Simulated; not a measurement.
# Nb_Mg (0) in a 72-atom cell of MgF2 (P4_2/mnm)

Aim: the structure, spin and electronic states of Nb_Mg in MgF2 (P4_2/mnm) with charge 0. The model is a cell of 72 host atoms with 1 Mg taken out and 1 Nb put in.

Main program and level: unnamed code; plane-wave PAW DFT, PBEsol; relaxation and single points of a defect supercell.

### 1. The starting structure

The cell holds 72 atoms: 23 Mg, 48 F and 1 Nb. Its edges and angles: a = 9.279 Å, b = 9.279 Å, c = 9.191 Å, α = 90.0°, β = 90.0°, γ = 90.0°. It derives from MgF2 (space group P4_2/mnm). Nearest the centre at fractional (0.500, 0.500, 0.667): Nb68 at 0.00 Å, F15 at 1.99 Å, F71 at 1.99 Å, F28 at 2.00 Å, F54 at 2.00 Å, F34 at 2.00 Å, F48 at 2.00 Å, Mg62 at 3.06 Å.

Known beforehand: the electronic dielectric constant, (2.03, 2.03, 2.06), and the static one, (5.73, 5.73, 4.84), from a response run on this crystal (DFPT, PBEsol) at that run's own cell.

The cell's shortest repeat is 9.2 Å.

The run is spin-polarised, with the moment locked to 3 μB.

### 2. Relaxation, PBEsol

Each atom starts 0.05 Å or so off its site in a random direction: a symmetric start keeps its symmetry, and would miss off-centre moves and Jahn–Teller distortions. Forces are taken at one point at (¼, ¼, ¼). The moment is locked at 3 μB to get this spin state; other moments, where tried, are runs of their own.

q0_M3.relax/input.yaml

```yaml
crystal:
  lattice:
    - [9.27873723, 0.0, 0.0]
    - [0.0, 9.27873723, 0.0]
    - [0.0, 0.0, 9.19092355]
  atoms:
    - { symbol: Mg, position: [0.25, 0.25, 0.16666667] }
    - { symbol: Mg, position: [0.0, 0.0, 0.0] }
    - { symbol: F, position: [0.34826869, 0.34826869, 0.0] }
    - { symbol: F, position: [0.40173131, 0.09826869, 0.16666667] }
    - { symbol: F, position: [0.15173131, 0.15173131, 0.0] }
    - { symbol: F, position: [0.09826869, 0.40173131, 0.16666667] }
    - { symbol: Mg, position: [0.25, 0.25, 0.5] }
    - { symbol: Mg, position: [0.0, 0.0, 0.33333333] }
    - { symbol: F, position: [0.34826869, 0.34826869, 0.33333333] }
    - { symbol: F, position: [0.40173131, 0.09826869, 0.5] }
    - { symbol: F, position: [0.15173131, 0.15173131, 0.33333333] }
    - { symbol: F, position: [0.09826869, 0.40173131, 0.5] }
    - { symbol: Mg, position: [0.25, 0.25, 0.83333333] }
    - { symbol: Mg, position: [0.0, 0.0, 0.66666667] }
    - { symbol: F, position: [0.34826869, 0.34826869, 0.66666667] }
    - { symbol: F, position: [0.40173131, 0.09826869, 0.83333333] }
    - { symbol: F, position: [0.15173131, 0.15173131, 0.66666667] }
    - { symbol: F, position: [0.09826869, 0.40173131, 0.83333333] }
    - { symbol: Mg, position: [0.25, 0.75, 0.16666667] }
    - { symbol: Mg, position: [0.0, 0.5, 0.0] }
    - { symbol: F, position: [0.34826869, 0.84826869, 0.0] }
    - { symbol: F, position: [0.40173131, 0.59826869, 0.16666667] }
    - { symbol: F, position: [0.15173131, 0.65173131, 0.0] }
    - { symbol: F, position: [0.09826869, 0.90173131, 0.16666667] }
    - { symbol: Mg, position: [0.25, 0.75, 0.5] }
    - { symbol: Mg, position: [0.0, 0.5, 0.33333333] }
    - { symbol: F, position: [0.34826869, 0.84826869, 0.33333333] }
    - { symbol: F, position: [0.40173131, 0.59826869, 0.5] }
    - { symbol: F, position: [0.15173131, 0.65173131, 0.33333333] }
    - { symbol: F, position: [0.09826869, 0.90173131, 0.5] }
    - { symbol: Mg, position: [0.25, 0.75, 0.83333333] }
    - { symbol: Mg, position: [0.0, 0.5, 0.66666667] }
    - { symbol: F, position: [0.34826869, 0.84826869, 0.66666667] }
    - { symbol: F, position: [0.40173131, 0.59826869, 0.83333333] }
    - { symbol: F, position: [0.15173131, 0.65173131, 0.66666667] }
    - { symbol: F, position: [0.09826869, 0.90173131, 0.83333333] }
    - { symbol: Mg, position: [0.75, 0.25, 0.16666667] }
    - { symbol: Mg, position: [0.5, 0.0, 0.0] }
    - { symbol: F, position: [0.84826869, 0.34826869, 0.0] }
    - { symbol: F, position: [0.90173131, 0.09826869, 0.16666667] }
    - { symbol: F, position: [0.65173131, 0.15173131, 0.0] }
    - { symbol: F, position: [0.59826869, 0.40173131, 0.16666667] }
    - { symbol: Mg, position: [0.75, 0.25, 0.5] }
    - { symbol: Mg, position: [0.5, 0.0, 0.33333333] }
    - { symbol: F, position: [0.84826869, 0.34826869, 0.33333333] }
    - { symbol: F, position: [0.90173131, 0.09826869, 0.5] }
    - { symbol: F, position: [0.65173131, 0.15173131, 0.33333333] }
    - { symbol: F, position: [0.59826869, 0.40173131, 0.5] }
    - { symbol: Mg, position: [0.75, 0.25, 0.83333333] }
    - { symbol: Mg, position: [0.5, 0.0, 0.66666667] }
    - { symbol: F, position: [0.84826869, 0.34826869, 0.66666667] }
    - { symbol: F, position: [0.90173131, 0.09826869, 0.83333333] }
    - { symbol: F, position: [0.65173131, 0.15173131, 0.66666667] }
    - { symbol: F, position: [0.59826869, 0.40173131, 0.83333333] }
    - { symbol: Mg, position: [0.75, 0.75, 0.16666667] }
    - { symbol: Mg, position: [0.5, 0.5, 0.0] }
    - { symbol: F, position: [0.84826869, 0.84826869, 0.0] }
    - { symbol: F, position: [0.90173131, 0.59826869, 0.16666667] }
    - { symbol: F, position: [0.65173131, 0.65173131, 0.0] }
    - { symbol: F, position: [0.59826869, 0.90173131, 0.16666667] }
    - { symbol: Mg, position: [0.75, 0.75, 0.5] }
    - { symbol: Mg, position: [0.5, 0.5, 0.33333333] }
    - { symbol: F, position: [0.84826869, 0.84826869, 0.33333333] }
    - { symbol: F, position: [0.90173131, 0.59826869, 0.5] }
    - { symbol: F, position: [0.65173131, 0.65173131, 0.33333333] }
    - { symbol: F, position: [0.59826869, 0.90173131, 0.5] }
    - { symbol: Mg, position: [0.75, 0.75, 0.83333333] }
    - { symbol: Nb, position: [0.5, 0.5, 0.66666667], spin: 3.0 }
    - { symbol: F, position: [0.84826869, 0.84826869, 0.66666667] }
    - { symbol: F, position: [0.90173131, 0.59826869, 0.83333333] }
    - { symbol: F, position: [0.65173131, 0.65173131, 0.66666667] }
    - { symbol: F, position: [0.59826869, 0.90173131, 0.83333333] }
  host:
    repeats: [2, 2, 3]
    atoms:
      - { symbol: Mg, position: [0.5, 0.5, 0.5] }
      - { symbol: Mg, position: [0.0, 0.0, 0.0] }
      - { symbol: F, position: [0.69653738, 0.69653738, 0.0] }
      - { symbol: F, position: [0.80346262, 0.19653738, 0.5] }
      - { symbol: F, position: [0.30346262, 0.30346262, 0.0] }
      - { symbol: F, position: [0.19653738, 0.80346262, 0.5] }
basis:
  ecutwfc: 420
  xc_grid: 2
hamiltonian:
  xc: pbesol
  pseudopotentials: { kind: paw, paw: { folder: soft_1 }, xc_functional: pbe }
kpoints:
  mp_grid: { grid: [1, 1, 1], shift: [0.25, 0.25, 0.25] }
magnetization:
  spin_polarized: true
  initial_magnetization: 3
  spin_locking: { lock_magnetization: hard }
scf:
  occupations: { method: fixed }
  max_iter: 100
output:
  forces: true
  charged_corrections:
    epsilon: [2.03, 2.03, 2.06]
    static_epsilon: [5.73, 5.73, 4.84]
    defect_position: [0.5, 0.5, 0.666667]
relax:
  f_tol: 0.02
  max_steps: 80
  random_displacement: { amplitude: 0.05, seed: 8299 }
checkpoint:
  write: "../q0_M3.relax.run"
  compress: false
  write_wavefunctions: true
  write_every: 100000
```

Run with:

```bash
$ dft run input.yaml --threads 4 --pin off --max-ram 15073MiB --backend cpu --events-out ev --progress --plain --runs-dir out
```

Numbers of over 12 decimals in the logs are rounded to 6 here.

Log:

```text
[... repeated set-up lines and file paths are left out, and long positions are rounded to six places ...]
Engine: dft, x86_64-unknown-linux-gnu
Pseudopotentials: kind: paw
Pseudopotential: Mg, paw, valence charge 10, recommended cutoff 420 eV (normal), soft_1/Mg.paw
Pseudopotential: F, paw, valence charge 7, recommended cutoff 420 eV (normal), soft_1/F.paw
Pseudopotential: Nb, paw, valence charge 13, recommended cutoff 420 eV (normal), soft_1/Nb.paw
Functional definition: PBEsol
  exchange = pbesol_x
  correlation = pbesol_c
Crystal: 72 atoms, lattice volume = 791.292 Å³
Basis set: ecut = 420 eV, 15483 PW (Γ), exchange–correlation on 128×128×128 points (8 copies of the dense FFT grid, shifted against one another)
Bands: 363, of which v1, the nominal top of the filled ones, is band 290 counted from 1 (289 counted from 0)
Symmetry: 1 space group operations
k-points: 1
Non-local potential: Mg, projectors of the file, l = 0: 3, l = 1: 2, l = 2: 1
Non-local potential: F, projectors of the file, l = 0: 2, l = 1: 2, l = 2: 1
Non-local potential: Nb, projectors of the file, l = 0: 3, l = 1: 2, l = 2: 2, l = 3: 1
PAW form: soft (Blöchl's): semilocal exchange-correlation on the pseudo side does not see the compensation charge
PAW frozen core: Mg, regenerated for the run's functional, and the local potential with it (the file was generated under x = pbe(κ = 0.804, μ = 0.219515), c = pbe(β = 0.066725))
PAW frozen core: F, regenerated for the run's functional, and the local potential with it (the file was generated under x = pbe(κ = 0.804, μ = 0.219515), c = pbe(β = 0.066725))
PAW frozen core: Nb, regenerated for the run's functional, and the local potential with it (the file was generated under x = pbe(κ = 0.804, μ = 0.219515), c = pbe(β = 0.066725))
PAW one-centre angular grid: Mg, 110 points (default); XC on 64 Gauss nodes
PAW one-centre angular grid: F, 110 points (default); XC on 64 Gauss nodes
PAW one-centre angular grid: Nb, 590 points (default); XC on 64 Gauss nodes
Initial density: superposition of atomic densities (chi_scale 0.1, normalization cell, long waves kept (reshape's long-wave potential 0.25 eV rms))
Starting moments: Σ|m| = 3 μB on 1 of 72 sites
Initial wavefunctions: pseudopotential atomic-orbital guess
Functional: x = pbesol(κ = 0.804, μ = 0.123457), c = pbesol(β = 0.046)
SCF iter   1: F=—  HF=-87033.625925 eV  |F-HF|=—  |Δ(HF+E_count)|=         —  Δρ=6.23e-2 (↑5.94e-2 ↓6.23e-2)  dr2=8.60e1  dr2_m=7.51e-1  M=3.000 μB ∫|m|=3.113 μB  β_m=0.30  ethr=3.10e-3  ⟨swp⟩=4.5  Hψ=2307  notcnv=0  defer=138
preconditioner: auto → Resta (q_TF=auto, 2.590 Å⁻¹)  ε∞=3.1  [insulator: Δε(μ)=3.211 eV  Ē_g=18.101 eV  n_scr=250 (ndim 8)  ℏωp=26.0 eV  f_vac=0.003  ε∞_Penn≈3.1]
spin=Collinear: Resta preconditioning applied to the charge; magnetization (m = ρ↑ − ρ↓) channel mixes plain (no charge-response kernel on spin).
SCF iter   2: F=—  HF=-87014.113487 eV  |F-HF|=—  |Δ(HF+E_count)|=    1.95e1  Δρ=3.57e-2 (↑3.43e-2 ↓3.57e-2)  dr2=3.07e1  dr2_m=4.88e-1  M=3.000 μB ∫|m|=3.056 μB  β_m=0.48  ethr=3.10e-3  ⟨swp⟩=2.5  Hψ=1323  notcnv=0  defer=139
SCF iter   3: F=—  HF=-87006.310377 eV  |F-HF|=—  |Δ(HF+E_count)|=    7.80e0  Δρ=1.79e-2 (↑1.79e-2 ↓1.13e-2)  dr2=6.61e0  dr2_m=5.57e-1  M=3.000 μB ∫|m|=3.057 μB  β_m=0.62  ethr=3.10e-3  ⟨swp⟩=3.5  Hψ=1623  notcnv=0  defer=141
SCF iter   4: F=—  HF=-87006.243797 eV  |F-HF|=—  |Δ(HF+E_count)|=   6.66e-2  Δρ=1.08e-2 (↑1.08e-2 ↓5.66e-3)  dr2=3.29e0  dr2_m=1.32e-1  M=3.000 μB ∫|m|=3.100 μB  β_m=0.62  ethr=1.14e-3  ⟨swp⟩=3.0  Hψ=1182  notcnv=0  defer=139
SCF iter   5: F=—  HF=-87005.616818 eV  |F-HF|=—  |Δ(HF+E_count)|=   6.27e-1  Δρ=7.09e-3 (↑7.09e-3 ↓1.83e-3)  dr2=9.80e-1  dr2_m=8.82e-2  M=3.000 μB ∫|m|=3.096 μB  β_m=0.80  ethr=5.68e-4  ⟨swp⟩=2.5  Hψ=1032  notcnv=0  defer=140
SCF iter   6: F=—  HF=-87005.453883 eV  |F-HF|=—  |Δ(HF+E_count)|=   1.63e-1  Δρ=3.57e-3 (↑3.57e-3 ↓9.41e-4)  dr2=2.54e-1  dr2_m=2.24e-2  M=3.000 μB ∫|m|=3.067 μB  β_m=0.86  ethr=1.69e-4  ⟨swp⟩=2.5  Hψ=1177  notcnv=0  defer=143
SCF iter   7: F=—  HF=-87005.424476 eV  |F-HF|=—  |Δ(HF+E_count)|=   2.94e-2  Δρ=1.11e-2 (↑1.11e-2 ↓8.02e-4)  dr2=2.43e0  dr2_m=2.22e-1  M=3.000 μB ∫|m|=3.052 μB  β_m=0.67  ethr=4.39e-5  ⟨swp⟩=3.0  Hψ=1153  notcnv=0  defer=143  recentre
SCF iter   8: F=—  HF=-87005.462935 eV  |F-HF|=—  |Δ(HF+E_count)|=   3.85e-2  Δρ=3.54e-3 (↑3.54e-3 ↓1.96e-4)  dr2=2.57e-1  dr2_m=2.29e-2  M=3.000 μB ∫|m|=3.069 μB  β_m=0.64  ethr=4.39e-5  ⟨swp⟩=3.0  Hψ=1131  notcnv=0  defer=143
SCF iter   9: F=—  HF=-87005.435447 eV  |F-HF|=—  |Δ(HF+E_count)|=   2.75e-2  Δρ=2.71e-3 (↑2.71e-3 ↓8.04e-5)  dr2=1.44e-1  dr2_m=1.32e-2  M=3.000 μB ∫|m|=3.059 μB  β_m=0.55  ethr=4.39e-5  ⟨swp⟩=2.0  Hψ=782  notcnv=0  defer=143
SCF iter  10: F=—  HF=-87005.425210 eV  |F-HF|=—  |Δ(HF+E_count)|=   1.02e-2  Δρ=2.27e-3 (↑2.27e-3 ↓6.60e-5)  dr2=9.65e-2  dr2_m=9.22e-3  M=3.000 μB ∫|m|=3.055 μB  β_m=0.26  ethr=2.49e-5  ⟨swp⟩=2.0  Hψ=597  notcnv=0  defer=143
SCF iter  11: F=—  HF=-87005.424040 eV  |F-HF|=—  |Δ(HF+E_count)|=   1.17e-3  Δρ=1.17e-2 (↑1.17e-2 ↓9.98e-5)  dr2=2.60e0  dr2_m=2.48e-1  M=3.000 μB ∫|m|=3.054 μB  β_m=0.41  ethr=1.67e-5  ⟨swp⟩=3.0  Hψ=1131  notcnv=0  defer=143  recentre
SCF iter  12: F=—  HF=-87005.418267 eV  |F-HF|=—  |Δ(HF+E_count)|=   5.77e-3  Δρ=1.79e-3 (↑1.79e-3 ↓3.05e-5)  dr2=5.78e-2  dr2_m=5.78e-3  M=3.000 μB ∫|m|=3.051 μB  β_m=0.39  ethr=1.67e-5  ⟨swp⟩=2.5  Hψ=956  notcnv=0  defer=143
SCF iter  13: F=—  HF=-87005.413705 eV  |F-HF|=—  |Δ(HF+E_count)|=   4.56e-3  Δρ=8.86e-4 (↑8.86e-4 ↓2.97e-5)  dr2=5.83e-3  dr2_m=1.43e-3  M=3.000 μB ∫|m|=3.045 μB  β_m=0.26  ethr=9.99e-6  ⟨swp⟩=3.0  Hψ=864  notcnv=0  defer=143
SCF iter  14: F=—  HF=-87005.420188 eV  |F-HF|=—  |Δ(HF+E_count)|=   6.48e-3  Δρ=1.75e-3 (↑1.75e-3 ↓2.57e-5)  dr2=5.79e-2  dr2_m=5.57e-3  M=3.000 μB ∫|m|=3.051 μB  β_m=0.18  ethr=1.01e-6  ⟨swp⟩=2.0  Hψ=1195  notcnv=0  defer=143  recentre
SCF iter  15: F=—  HF=-87005.418879 eV  |F-HF|=—  |Δ(HF+E_count)|=   1.31e-3  Δρ=1.63e-3 (↑1.63e-3 ↓2.53e-5)  dr2=4.91e-2  dr2_m=4.83e-3  M=3.000 μB ∫|m|=3.050 μB  β_m=0.08  ethr=1.01e-6  ⟨swp⟩=1.5  Hψ=593  notcnv=0  defer=143
SCF iter  16: F=—  HF=-87005.415674 eV  |F-HF|=—  |Δ(HF+E_count)|=   3.21e-3  Δρ=9.49e-4 (↑9.49e-4 ↓3.52e-5)  dr2=1.04e-2  dr2_m=1.63e-3  M=3.000 μB ∫|m|=3.046 μB  β_m=0.08  ethr=1.01e-6  ⟨swp⟩=2.0  Hψ=1126  notcnv=0  defer=143
SCF iter  17: F=—  HF=-87005.418839 eV  |F-HF|=—  |Δ(HF+E_count)|=   3.16e-3  Δρ=1.64e-3 (↑1.64e-3 ↓2.72e-5)  dr2=4.90e-2  dr2_m=4.91e-3  M=3.000 μB ∫|m|=3.050 μB  β_m=0.04  ethr=1.01e-6  ⟨swp⟩=2.0  Hψ=1147  notcnv=0  defer=141  recentre
[...]
SCF iter  51: F=-87005.415597 eV  HF=-87005.415612 eV  |F-HF|=1.49e-5  |Δ(HF+E_count)|=   2.18e-5  Δρ=3.81e-5 (↑3.81e-5 ↓2.65e-6)  dr2=1.94e-5  dr2_m=2.59e-6  M=3.000 μB ∫|m|=3.044 μB  β_m=0.54  ethr=5.50e-9  ⟨swp⟩=2.0  Hψ=982  notcnv=0  defer=143
SCF iter  52: F=-87005.415611 eV  HF=-87005.415612 eV  |F-HF|=7.40e-7  |Δ(HF+E_count)|=   9.71e-8  Δρ=7.23e-6 (↑7.23e-6 ↓1.54e-6)  dr2=9.59e-7  dr2_m=9.70e-8  M=3.000 μB ∫|m|=3.044 μB  ethr=1.73e-9  ⟨swp⟩=2.0  Hψ=1464  notcnv=0
at 10 of the mixer's solves, the last at iteration 43, it left a direction of its history that read negative out of its fit and stepped the other way along it
SCF 1 converged in 52 iterations: F = -87005.415611 eV  dr2 = 9.59e-7
  greatest PAW one-centre occupation: 1.000 electrons in one spin orbital (limit 2), on the Mg atom at site 1 (counted from 0), in its partial waves of l = 0
relax step   1: F+E_penalty+E_count = -87005.41561089 eV  Δ(F+E_penalty+E_count) = +0.000e0 eV  max|allowed force component| = 3.575e0 eV/Å  Δτ_max = 0.0000 Å  (52 SCF iters, dr2 threshold 1.00e-5 eV, accepted)
[... the SCF cycles and remarks between the steps are left out from here to the last step ...]
relax step   2: F+E_penalty+E_count = -87007.69310621 eV  Δ(F+E_penalty+E_count) = -2.277e0 eV  max|allowed force component| = 1.209e0 eV/Å  Δτ_max = 0.1352 Å  (6 SCF iters, dr2 threshold 1.00e-4 eV, accepted)
relax step   3: F+E_penalty+E_count = -87008.35007399 eV  Δ(F+E_penalty+E_count) = -6.570e-1 eV  max|allowed force component| = 1.042e-1 eV/Å  Δτ_max = 0.1037 Å  (5 SCF iters, dr2 threshold 9.14e-5 eV, accepted)
relax step   4: F+E_penalty+E_count = -87008.35686563 eV  Δ(F+E_penalty+E_count) = -6.792e-3 eV  max|allowed force component| = 2.049e-2 eV/Å  Δτ_max = 0.0096 Å  (5 SCF iters, dr2 threshold 6.78e-7 eV, accepted)
SCF iter   1: F=—  HF=-87008.356308 eV  |F-HF|=—  |Δ(HF+E_count)|=         —  Δρ=5.05e-4 (↑5.05e-4 ↓4.56e-4)  dr2=2.66e-3  dr2_m=1.98e-4  M=3.000 μB ∫|m|=3.073 μB  β_m=0.30  ethr=8.33e-6  ⟨swp⟩=5.0  Hψ=1353  notcnv=0  defer=143
SCF iter   2: F=—  HF=-87008.356118 eV  |F-HF|=—  |Δ(HF+E_count)|=   1.91e-4  Δρ=3.56e-4 (↑3.56e-4 ↓3.20e-4)  dr2=1.33e-3  dr2_m=1.01e-4  M=3.000 μB ∫|m|=3.073 μB  β_m=0.65  ethr=4.60e-7  ⟨swp⟩=1.0  Hψ=776  notcnv=0  defer=142
SCF iter   3: F=—  HF=-87008.356018 eV  |F-HF|=—  |Δ(HF+E_count)|=   9.94e-5  Δρ=2.79e-5 (↑2.79e-5 ↓2.40e-5)  dr2=9.99e-6  dr2_m=4.93e-7  M=3.000 μB ∫|m|=3.073 μB  β_m=0.72  ethr=2.30e-7  ⟨swp⟩=2.0  Hψ=1129  notcnv=0  defer=140
SCF iter   4: F=—  HF=-87008.357896 eV  |F-HF|=—  |Δ(HF+E_count)|=   1.88e-3  Δρ=1.36e-5 (↑1.36e-5 ↓1.31e-5)  dr2=3.00e-6  dr2_m=3.81e-8  M=3.000 μB ∫|m|=3.073 μB  β_m=0.69  ethr=1.72e-9  ⟨swp⟩=2.5  Hψ=1128  notcnv=0  defer=134
SCF iter   5: F=—  HF=-87008.357896 eV  |F-HF|=—  |Δ(HF+E_count)|=   2.45e-8  Δρ=3.28e-6 (↑3.28e-6 ↓3.18e-6)  dr2=2.38e-7  dr2_m=2.86e-9  M=3.000 μB ∫|m|=3.073 μB  β_m=0.76  ethr=5.18e-10  ⟨swp⟩=2.0  Hψ=982  notcnv=0  defer=134
SCF iter   6: F=-87008.357896 eV  HF=-87008.357896 eV  |F-HF|=1.11e-8  |Δ(HF+E_count)|=   9.20e-8  Δρ=8.54e-7 (↑8.54e-7 ↓8.24e-7)  dr2=1.76e-8  dr2_m=3.22e-10  M=3.000 μB ∫|m|=3.073 μB  ethr=1.73e-11  ⟨swp⟩=4.0  Hψ=2091  notcnv=0
SCF 5 converged in 6 iterations: F = -87008.357896 eV  dr2 = 1.76e-8
relax step   5: F+E_penalty+E_count = -87008.35789572 eV  Δ(F+E_penalty+E_count) = -1.030e-3 eV  max|allowed force component| = 2.173e-3 eV/Å  Δτ_max = 0.0191 Å  (6 SCF iters, accepted)
NSCF: frozen V_eff on 1 k-points
the band table was solved once a step of the walk had ended and its energy, with any forces and stress, was formed, with the checks that follow a solve (3015 applications of the Hamiltonian). They found nothing against the state; [...]
SCF converged after 6 iterations
Stability checked in part: among states of this total moment the steps that led to this state did not find it unstable. No probe was made; neither looks for a lower state of another moment (fixed_total_moment; see scf.lower_state_search)
Magnetization: 3.0000 μB (291.0000 up, 288.0000 down)
Absolute magnetization: 3.0795 μB (∫|ρ↑−ρ↓|, with the PAW one-centre terms)
Spin contamination: 0.0049 ħ² per cell (⟨S²⟩ above its minimum at these occupations)
Per-site moments (μB) at R_I (Å): [(1.743818315661146e-5, 0.820292), (4.40209948445929e-6, 0.815667), (0.000166351, 0.821675), [... 69 left out ...]
Free energy (F): -87008.357896 eV
Harris-Foulkes:  -87008.357896 eV  (|F-HF|=1.11e-8)
Internal energy: -87008.357896 eV  (E = F + TS)
E sigma→0 (E₀):  -87008.357896 eV
Fermi energy:    8.666407 (↑ 8.666407, ↓ 2.350099) eV
--- Per-component energies (eV) ---
  E_band       = -9616.204329
  E_kinetic    = 11556.362755
  E_local      = -65452.735064  (includes V_loc(G=0)·N_el)
  E_nonlocal   = 8796.374121
  E_hartree    = 22900.379517
  E_xc         = -4445.183010
  E_vxc        = -5729.119851  (∫ρ·V_xc dr)
  E_paw        = -19212.530308  (= ΣΔE_a)
  E_vpaw       = -4587.877395  (= ΣTr[D̂ρ^β])
  E_aug_tail   = 0.029482  (compensation charges beyond the density's cutoff)
  E_ewald      = -41154.635179
  E_core_change = 3.579791  (= ΣΔE_core)
  E_smearing   = -0.000000  (= −TS)
  E_closure    = 0.000000  (closes the sum)
  Σ components = -87008.357896   (vs F -87008.357896, Δ=0.00e0)
--- Forces (eV/Å), atoms counted from 1 ---
  atom   1  Mg     0.00094457     0.00047593     0.00050054
  atom   2  Mg    -0.00137399     0.00020640     0.00014091
  [... 12 atoms left out ...]
  atom  15  F      0.00160472     0.00115353     0.00126748
  [... 12 atoms left out ...]
  atom  28  F      0.00128110     0.00217239     0.00075083
  [... 5 atoms left out ...]
  atom  34  F     -0.00037158     0.00000408    -0.00070201
  atom  35  F      0.00037574     0.00037006    -0.00033470
  [... 12 atoms left out ...]
  atom  48  F      0.00049877    -0.00057481     0.00066714
  [... 5 atoms left out ...]
  atom  54  F     -0.00118618    -0.00186368     0.00003848
  [... 1 atom left out ...]
  atom  56  Mg    -0.00028868    -0.00043132    -0.00064283
  [... 5 atoms left out ...]
  atom  62  Mg    -0.00089121    -0.00040969     0.00077092
  [... 5 atoms left out ...]
  atom  68  Nb    -0.00010067    -0.00037177     0.00019143
  [... 2 atoms left out ...]
  atom  71  F     -0.00145318    -0.00073931    -0.00137342
  [... 1 atom left out ...]
  max |Σ_I F_I| component: 2.48e-5 eV/Å
--- Band table (eV) ---
  k-point 0 ↑: bands = ["-68.0093", "-68.0089", "-67.9761", "-67.9760", [... 355 left out ...] "18.0330", "18.0465", "18.1450", "18.2019"]
  k-point 0 ↓: bands = ["-68.0092", "-68.0089", "-67.9761", "-67.9760", [... 355 left out ...] "18.0536", "18.0565", "18.1730", "18.2157"]
--- Relaxed structure (5 steps of the walk, 5 accepted, 0 SCFs on fresh bases) ---
  F+E_penalty+E_count = -87008.35789572 eV   max|allowed force component| = 2.173e-3 eV/Å
  atoms:
    - { symbol: Mg, position: [0.250869, 0.250203, 0.166773] }
    - { symbol: Mg, position: [0.000566, -9.836666748881636e-5, 0.001170] }
    [... 12 atoms left out ...]
    - { symbol: F, position: [0.337205, 0.336658, 0.666750] }
    [... 12 atoms left out ...]
    - { symbol: F, position: [0.397370, 0.602551, 0.481573] }
    [... 5 atoms left out ...]
    - { symbol: F, position: [0.397563, 0.602770, 0.852052] }
    - { symbol: F, position: [0.153014, 0.651613, 0.666859] }
    [... 12 atoms left out ...]
    - { symbol: F, position: [0.603544, 0.397027, 0.481594] }
    [... 5 atoms left out ...]
    - { symbol: F, position: [0.603719, 0.397202, 0.852026] }
    [... 1 atom left out ...]
    - { symbol: Mg, position: [0.500584, 0.499911, 0.006168] }
    [... 5 atoms left out ...]
    - { symbol: Mg, position: [0.500543, 0.499859, 0.327449] }
    [... 5 atoms left out ...]
    - { symbol: Nb, position: [0.500541, 0.499895, 0.666812] }
    [... 2 atoms left out ...]
    - { symbol: F, position: [0.663885, 0.663119, 0.666875] }
    [... 1 atom left out ...]
```

Wall time 2.4 min (4 threads of Intel Xeon 6975P-C (Granite Rapids), shared host); peak memory 3.2 GiB.

[end of part 1 of 2]

[Logs are printed without paths, hosts, clocks, repeated set-up lines and the standing remarks that a program may print on its own settings, such as how far it seeks lower states.]

[Hosts, paths, dates, database ids (printed as entryN), source tags and the programs' standing remarks are cut or masked in the printed files.]

[A defect's name tells the site on which it was built; relaxed atoms can leave that site.]

[For some hosts the program warned that the k-mesh of the response run may be too coarse for force constants and the static dielectric constant; such warnings are not shown here.]
